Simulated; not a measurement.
**Band gap of In2Se3 (layers cut from the bulk crystal) from density functionals to GW**

Aim: the gap of In2Se3 (layers cut from the bulk crystal) at several levels of theory on one structure, with the time that each takes.

Calculated with an electronic-structure code; density functionals, hybrids and G0W0, plane waves, PAW.

This is a report of a sequence of runs, with most program output left out.

## Step 1: Starting point

The cell holds 5 atoms: 3 Se and 2 In. Its edges and angles: a = 3.901 Å, b = 3.902 Å, c = 36.000 Å, α = 90.0°, β = 90.0°, γ = 120.0°. It derives from In2Se3. Vacuum lies along c.

The structure was relaxed with PBEsol-D3(BJ). The runs that relaxed it are not among those shown. The Coulomb interaction is cut off across the vacuum.

## Step 2: PBEsol on the 6×6×1 mesh

The cheap functional maps the bands first; the places of the edges decide which points the dearer methods must see.

This step: DFT, PBEsol, plane waves, PAW; PAW set soft_1.

The input, input.yaml:

```yaml
crystal:
  lattice:
    - [3.9010316537, 0.0005764493, 0.0]
    - [-1.9515920352, 3.3786674895, 0.0]
    - [0.0, 0.0, 36.0]
  atoms:
    - { symbol: Se, position: [0.3357286195, 0.6691266763, 0.4114452661] }
    - { symbol: In, position: [0.6689993375, 0.3357468449, 0.4490245448] }
    - { symbol: Se, position: [0.002670878, 0.002662688, 0.5] }
    - { symbol: In, position: [0.3363424185, 0.6695785311, 0.5509754552] }
    - { symbol: Se, position: [0.6696131365, 0.3361986997, 0.5885547339] }
  periodic: [true, true, false]
kpoints:
  mp_grid: { grid: [6, 6, 1] }
  band_path:
    path:
      - [0, 0, 0]
      - [0.5, 0, 0]
      - [0.3333333333333, 0.3333333333333, 0]
      - [0, 0, 0]
    npoints: 10
hamiltonian:
  xc: pbesol
  pseudopotentials: { kind: paw, paw: { folder: soft_1 }, xc_functional: pbe }
scf:
  occupations: { method: fermi_dirac, width: 0.02 }
  n_extra_bands: 5
output:
  eigenvalues: true
  write_density: true
  write_potential: true
  elf: true
  volumetric_format: npy
```

Command:

```console
> dft run input.yaml --threads 4 --pin off --max-ram 17510MiB --backend cpu --events-out ev --progress --plain --runs-dir out
```

It took 13 s on 4 threads of Arm Neoverse V1, shared host; peak memory 1.1 GiB.

Numbers from this step:

| Quantity | Value |
| --- | --- |
| filled bands | 37 |
| gap | 0.3674 eV |
| valence top at | k = (0.100, 0.000, 0.000) |
| conduction bottom at | M |
| least direct gap | 0.6280 eV |
| cell height | 36 Å |
| thickness between outer atoms | 6.376 Å |
| ionisation potential (top face) | 6.122 eV |
| electron affinity (top face) | 5.755 eV |

The gap is indirect, with the least direct gap 0.26 eV higher.

## Step 3: PBEsol+SOC on the 6×6×1 mesh

The many-body steps leave out spin-orbit coupling, so its effect is taken from a two-component run, with twice the bands.

This step: DFT, PBEsol with spin-orbit coupling, plane waves, PAW; PAW set soft_1.

Edit input.yaml of step 2 so:

```diff
@@ -16,18 +16,17 @@
     path:
-      - [0, 0, 0]
-      - [0.5, 0, 0]
-      - [0.3333333333333, 0.3333333333333, 0]
-      - [0, 0, 0]
-    npoints: 10
+      - [0.0, 0.0, 0.0]
+      - [0.5, 0.0, 0.0]
+      - [0.3333333333, 0.3333333333, 0.0]
+      - [0.1, 0.0, 0.0]
+    npoints: 1
 hamiltonian:
   xc: pbesol
-  pseudopotentials: { kind: paw, paw: { folder: soft_1 }, xc_functional: pbe }
+  pseudopotentials: { kind: paw_fr, paw: { folder: soft_1 }, xc_functional: pbe }
 scf:
   occupations: { method: fermi_dirac, width: 0.02 }
-  n_extra_bands: 5
+  n_extra_bands: 10
+magnetization:
+  noncollinear: true
+  spin_orbit: true
 output:
   eigenvalues: true
-  write_density: true
-  write_potential: true
-  elf: true
-  volumetric_format: npy
```

Wall time 80 s (4 threads); peak memory 2.8 GiB; 5.2 min of CPU time.

This step gave:

| Property | Result |
| --- | --- |
| gap | 0.2611 eV |
| valence top at | Γ |
| conduction bottom at | M |
| least direct gap | 0.5587 eV |
| cell height | 36 Å |
| thickness between outer atoms | 6.376 Å |
| ionisation potential (top face) | 6.007 eV |
| electron affinity (top face) | 5.746 eV |

The gap stands −0.11 eV against PBEsol.

## Step 4: HSE06 on the 3×3×1 mesh

HSE06 mixes in a quarter of exact exchange at short range. Exchange couples all pairs of k points, which makes a full band path dear, so levels are read on the mesh and at chosen points.

This step: DFT, HSE06, plane waves, PAW; PAW set soft_1.

input.yaml, the sections that differ from step 3:

```yaml
kpoints:
  mp_grid: { grid: [3, 3, 1] }
  band_path:
    path:
      - [0.0, 0.0, 0.0]
      - [0.5, 0.0, 0.0]
      - [0.3333333333, 0.3333333333, 0.0]
      - [0.1, 0.0, 0.0]
    npoints: 1
hamiltonian:
  xc: hse06
  pseudopotentials: { kind: paw, paw: { folder: soft_1 } }
scf:
  occupations: { method: fixed }
  n_extra_bands: 5
# crystal, output: as in step 3
# magnetization: removed
```

Elapsed: 2.5 min, on 4 threads; peak memory 5.1 GiB; 9.2 min of CPU time.

Numbers from this step:

- gap: 1.056 eV
- valence top at: k = (0.100, 0.000, 0.000)
- conduction bottom at: M
- least direct gap: 1.329 eV
- ionisation potential (top face): 6.662 eV
- electron affinity (top face): 5.606 eV

The gap stands +0.69 eV against PBEsol.

## Step 5: G0W0@PBEsol, 6×6×1 mesh, 380 empty bands, screening to 50 eV, PAW set soft_1 files

G0W0 replaces the xc potential by the self-energy, built once from these orbitals. Only a window of levels is corrected, while the sums run over the empty bands that the input names. This step takes PAW set soft_1 files.

This step: G0W0 on PBEsol, plane waves, PAW; PAW set soft_1.

Edit input.yaml of step 4 so:

```diff
@@ -13,17 +13,14 @@
 kpoints:
-  mp_grid: { grid: [3, 3, 1] }
-  band_path:
-    path:
-      - [0.0, 0.0, 0.0]
-      - [0.5, 0.0, 0.0]
-      - [0.3333333333, 0.3333333333, 0.0]
-      - [0.1, 0.0, 0.0]
-    npoints: 1
+  mp_grid: { grid: [6, 6, 1] }
 hamiltonian:
-  xc: hse06
-  pseudopotentials: { kind: paw, paw: { folder: soft_1 } }
+  xc: pbesol
+  pseudopotentials: { kind: paw, paw: { folder: soft_1 }, xc_functional: pbe }
 scf:
   occupations: { method: fixed }
-  n_extra_bands: 5
-output:
-  eigenvalues: true
+  convergence: { dr2_threshold: 1.0e-10 }
+gw:
+  n_empty_bands: 380
+  ecut_chi: 50.0
+  qp_bands: [v2, c2]
+  qp_kpoints: band_edges
+  screening: { model: contour_deformation }
```

The job ended after 15 min (4 threads; peak memory 3.7 GiB; 59 min of CPU time).

This step gave:

- bands summed: 417
- plane waves in the screening matrix: 365
- G0W0 gap on the mesh: 0.9287 eV
- k of the valence top: 0, 0.1667, 0
- k of the conduction bottom: -0.5, 0, 0
- starting gap on the mesh: 0.3765 eV
- least direct G0W0 gap on the computed points: 1.203 eV

The gap on the mesh goes from 0.38 eV to 0.93 eV, a correction of +0.55 eV. Between the two edge states, bare exchange in place of the xc potential would open the gap by 4.95 eV, and correlation takes back 4.40 eV.

## Step 6: All levels together

Times are wall times on 4 threads of Arm Neoverse V1, shared host, good to a factor of about two. G0W0 rows are gaps on the mesh, lowered by the amount that the mesh misses the start's edges, a rough step that assumes the same correction there, and left as they are where G0W0 moved an edge. Each GW time includes its own self-consistent start, and the row with a band path holds that path's cost.

| level | mesh | empty bands, cutoff | gap (eV) | least direct gap (eV) | time |
| --- | --- | --- | --- | --- | --- |
| PBEsol | 6×6×1 | - | 0.37 | 0.63 | 13 s |
| PBEsol+SOC | 6×6×1 | - | 0.26 | 0.56 | 80 s |
| HSE06 | 3×3×1 | - | 1.06 | 1.33 | 2.5 min |
| G0W0@PBEsol | 6×6×1 | 380, 50 eV | 0.92 | - | 15 min |

## Step 7: Summary of results

```json
{
 "PBEsol": "0.37 eV",
 "PBEsol+SOC": "0.26 eV",
 "HSE06": "1.06 eV",
 "G0W0@PBEsol": "0.92 eV (417 bands)",
 "how G0W0 is read": "gap on the mesh, lowered by the amount that the mesh misses the start's edges, a rough step that assumes the same correction there",
 "known limits": "not at the basis limit; coarse mesh for a sheet; no spin-orbit coupling"
}
```

**Reading.** The lowest rung within 0.25 eV of G0W0@PBEsol is HSE06 (1.06 eV). Of the functionals, HSE06 lies nearest G0W0@PBEsol (+0.14 eV), at 0.16 times its time. Spin-orbit coupling changes the PBEsol gap by −0.11 eV; only rows marked SOC hold it. Bands and cutoff are finite, so the gap is not at the basis limit. The miss can reach some tenths of an eV and take either sign; the mesh is an error of its own. The mesh in the plane is coarse for a sheet; gap and any exciton binding can still move on denser ones.

[Paths, hosts, dates, memory and timing lines, banners, echoed tables and standing remarks are left out of the program output.]

[Logs are printed without paths, hosts, clocks, repeated set-up lines and the standing remarks that a program may print on its own settings, such as how far it seeks lower states.]

[Runs of the session that timed out or met a known fault of the program may be left out.]

[Cells called generated may have been cut or substituted from an entry of the Crystallography Open Database or the Materials Project.]

[Hosts, paths, dates, database ids (printed as entryN), source tags and the programs' standing remarks are cut or masked in the printed files.]
